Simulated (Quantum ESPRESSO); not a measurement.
# How biaxial strain moves the moments of CrCl3, part 2 of 2

Wanted: the trend of the moments of CrCl3 with biaxial strain.

Quantum ESPRESSO 7.5; PBEsol with U = 3.5 eV on Cr d (ortho-atomic projectors); plane waves with GBRV 1.5 PBEsol potentials, no spin-orbit coupling.

So far, absolute magnetization (μB): step 2 (biaxial 0.94, ferro ++) 6.74; step 3 (biaxial 0.94, antiferro +-) 6.64.

### Step 4. Biaxial 0.94, no spin polarisation

Input file pw.in:

```
&CONTROL
  calculation = 'scf'
  prefix = 'pwscf'
  outdir = './tmp'
  pseudo_dir = './pseudo'
  disk_io = 'nowf'
  tprnfor = .true.
  tstress = .true.
/
&SYSTEM
  ibrav = 0
  celldm(1) = 8
  nat = 8
  ntyp = 2
  ecutwfc = 40
  ecutrho = 280
  nbnd = 47
  occupations = 'smearing'
  smearing = 'fd'
  degauss = 0.00734986
/
&ELECTRONS
  conv_thr = 1.6d-08
  electron_maxstep = 150
  mixing_beta = 0.3
/
ATOMIC_SPECIES
Cr     51.9961 cr_pbesol_v1.5.uspp.F.UPF
Cl     35.4500 cl_pbesol_v1.4.uspp.F.UPF
CELL_PARAMETERS alat
   0.6656965924848    0.3843401068740    1.4082561263661
  -0.6656965924848    0.3843401068740    1.4082561263661
   0.0000000000000   -0.7686802137504    1.4082561263661
ATOMIC_POSITIONS crystal
Cr      0.3334694100    0.3334694100    0.3334694100
Cr      0.6665305900    0.6665305900    0.6665305900
Cl      0.7189922000    0.0743753200    0.4306540800
Cl      0.9256246800    0.5693459200    0.2810078000
Cl      0.0743753200    0.4306540800    0.7189922000
Cl      0.5693459200    0.2810078000    0.9256246800
Cl      0.2810078000    0.9256246800    0.5693459200
Cl      0.4306540800    0.7189922000    0.0743753200
K_POINTS automatic
4 4 4 0 0 0
HUBBARD {ortho-atomic}
U Cr-3d 3.5000
```

Started as:

```bash
$ OMP_NUM_THREADS=1 mpirun -n 4 pw.x -nk 4 -in pw.in > pw.out
```

What it wrote:

```text
     [... lines left out ...]
Program PWSCF v.7.5 starts
     [... lines left out ...]
     number of atoms/cell      =            8
     [... lines left out ...]
     number of electrons       =        70.00
     number of Kohn-Sham states=           47
     kinetic-energy cutoff     =      40.0000  Ry
     charge density cutoff     =     280.0000  Ry
     scf convergence threshold =      1.6E-08
     [... lines left out ...]
      6 Sym. Ops., with inversion, found
     [... lines left out ...]
     number of k points=    14  Fermi-Dirac smearing, width (Ry)=  0.0073
     [... lines left out ...]
     iteration # 14     ecut=    40.00 Ry     beta= 0.30
     [... lines left out ...]
     Tr[ns(  1)] =   4.52995
     [... lines left out ...]
     Tr[ns(  2)] =   4.52995
     [... lines left out ...]
     the Fermi energy is     5.8895 ev
!    total energy              =    -549.86251586 Ry
     estimated scf accuracy    <       0.00000001 Ry
     smearing contrib. (-TS)   =      -0.03042893 Ry
     [... lines left out ...]
     convergence has been achieved in  14 iterations
     [... lines left out ...]
     Total force =     0.054480     Total SCF correction =     0.000279
     [... lines left out ...]
          total   stress  (Ry/bohr**3)                   (kbar)     P=       38.67
     [... lines left out ...]
```

It took 33 s on 4 MPI ranks of Intel Xeon 6975P-C (Granite Rapids), shared host; peak memory 0.68 GiB; 2.2 min of CPU time.

This step gave:

- smearing term TS: 0.4140 eV
- pressure: 3.866 GPa
- final state: non-magnetic (no spin polarisation)

### Step 5. Biaxial 1.06, ferro ++

Changes to pw.in since step 4:

```diff
@@ -16,3 +16,3 @@
   ecutrho = 280
-  nbnd = 47
+  nbnd = 50
   occupations = 'smearing'
@@ -20,2 +20,5 @@
   degauss = 0.00734986
+  nspin = 2
+  starting_magnetization(1) = 0.2143
+  starting_magnetization(2) = 0
 /
@@ -30,5 +33,5 @@
 CELL_PARAMETERS alat
-   0.6656965924848    0.3843401068740    1.4082561263661
-  -0.6656965924848    0.3843401068740    1.4082561263661
-   0.0000000000000   -0.7686802137504    1.4082561263661
+   0.7506791362073    0.4334048013706    1.4082561263661
+  -0.7506791362073    0.4334048013706    1.4082561263661
+   0.0000000000000   -0.8668096027388    1.4082561263661
 ATOMIC_POSITIONS crystal
```

What it wrote:

```text
     [... lines left out ...]
Program PWSCF v.7.5 starts
     [... lines left out ...]
     number of atoms/cell      =            8
     [... lines left out ...]
     number of electrons       =        70.00
     number of Kohn-Sham states=           50
     kinetic-energy cutoff     =      40.0000  Ry
     charge density cutoff     =     280.0000  Ry
     scf convergence threshold =      1.6E-08
     [... lines left out ...]
      6 Sym. Ops., with inversion, found
     [... lines left out ...]
     number of k points=    14  Fermi-Dirac smearing, width (Ry)=  0.0073
     [... lines left out ...]
     iteration # 12     ecut=    40.00 Ry     beta= 0.30
     [... lines left out ...]
     Magnetic moment per site  (integrated on atomic sphere of radius R)
     atom   1 (R=0.238)  charge= 11.7764  magn=  3.0046
     atom   2 (R=0.238)  charge= 11.7764  magn=  3.0046
     atom   3 (R=0.238)  charge=  5.3185  magn= -0.1010
     atom   4 (R=0.238)  charge=  5.3185  magn= -0.1010
     atom   5 (R=0.238)  charge=  5.3185  magn= -0.1010
     atom   6 (R=0.238)  charge=  5.3185  magn= -0.1010
     atom   7 (R=0.238)  charge=  5.3185  magn= -0.1010
     atom   8 (R=0.238)  charge=  5.3185  magn= -0.1010
     [... lines left out ...]
     Tr[ns(  1)] (up, down, total) =   3.76720  0.43062  4.19782
     [... lines left out ...]
     Tr[ns(  2)] (up, down, total) =   3.76720  0.43062  4.19782
     [... lines left out ...]
     the Fermi energy is     2.6077 ev
!    total energy              =    -550.35871584 Ry
     estimated scf accuracy    <       0.00000001 Ry
     smearing contrib. (-TS)   =      -0.00000959 Ry
     [... lines left out ...]
     total magnetization       =     6.00 Bohr mag/cell
     absolute magnetization    =     7.57 Bohr mag/cell
     convergence has been achieved in  12 iterations
     [... lines left out ...]
     Total force =     0.068830     Total SCF correction =     0.000186
     [... lines left out ...]
          total   stress  (Ry/bohr**3)                   (kbar)     P=      -52.22
     [... lines left out ...]
```

It took 61 s on 4 MPI ranks; peak memory 1.1 GiB.

This step gave:

```
smearing term TS       : 1.30e-4 eV
pressure               : -5.222 GPa
magnetization          : 6 μB
absolute magnetization : 7.573 μB
final state            : ferromagnetic
largest moment         : 3.005 μB
```

### Step 6. The series

The runs not shown differ from these in the moved quantity alone.

States, by row:

| biaxial | ferro ++ | antiferro +- | no spin polarisation |
| --- | --- | --- | --- |
| 0.94 | ferromagnetic | antiferromagnetic | non-magnetic |
| 0.96 | ferromagnetic | antiferromagnetic | non-magnetic |
| 0.98 | ferromagnetic | antiferromagnetic | non-magnetic |
| 1 | ferromagnetic | antiferromagnetic | non-magnetic |
| 1.02 | ferromagnetic | antiferromagnetic | non-magnetic |
| 1.04 | ferromagnetic | antiferromagnetic | non-magnetic |
| 1.06 | ferromagnetic | antiferromagnetic | non-magnetic |

Table of largest site moment by biaxial:

| biaxial (factor) | ferro ++ (μB) | antiferro +- (μB) |
| --- | --- | --- |
| 0.9400 | 2.68 | 2.65 |
| 0.9600 | 2.74 | 2.70 |
| 0.9800 | 2.79 | 2.76 |
| 1.0000 | 2.84 | 2.81 |
| 1.0200 | 2.89 | 2.86 |
| 1.0400 | 2.95 | 2.92 |
| 1.0600 | 3.00 | 2.97 |

The energy less that of the parallel start by biaxial; values in meV a seeded atom:

| biaxial (factor) | antiferro +- | no spin polarisation |
| --- | --- | --- |
| 0.9400 | 4.51 | 3281 |
| 0.9600 | 11.8 | 3419 |
| 0.9800 | 17.0 | 3541 |
| 1.0000 | 20.7 | 3649 |
| 1.0200 | 23.3 | 3747 |
| 1.0400 | 25.5 | 3834 |
| 1.0600 | 27.1 | 3915 |

Table of energy over the lowest by biaxial; values in meV an atom:

| biaxial (factor) | ferro ++ | antiferro +- | no spin polarisation |
| --- | --- | --- | --- |
| 0.9400 | 84.9 | 86.0 | 905 |
| 0.9600 | 35.8 | 38.7 | 890 |
| 0.9800 | 8.49 | 12.8 | 894 |
| 1.0000 | 0 | 5.18 | 912 |
| 1.0200 | 7.53 | 13.4 | 944 |
| 1.0400 | 28.6 | 35.0 | 987 |
| 1.0600 | 61.2 | 68.0 | 1040 |

### Step 7. Outcome

- moment, parallel start: 2.68 to 3.00 μB
- states met from these starts: antiferromagnetic and ferromagnetic

**Reading.** The moment of the parallel start goes from 2.68 μB at 0.94 to 3.00 μB at 1.06. The net moment of the cell goes from 6 to 6 μB. The radius of the spheres follows the nearest distance, so part of the change of the site moments is the spheres'. The largest moment of the start antiferro +- lies between 2.65 and 2.97 μB. The start antiferro +- lies over the parallel one at every finished point, by 4.51 to 27.1 meV a seeded atom. Energies are free energies at an electronic temperature of 1160 K, which lowers moments and differences where the moments are itinerant.

[Logs and program files are shortened in this print: banners, set-up blocks, solver, clock and traceback lines can be left out without a mark of their own.]

[Logs are printed without paths, hosts, clocks, repeated set-up lines and the standing remarks that a program may print on its own settings, such as how far it seeks lower states.]

[Hosts, paths, dates, database ids (printed as entryN), source tags and the programs' standing remarks are cut or masked in the printed files.]

[Where a cell is said to come from a database of computed structures, the database is the Materials Project.]
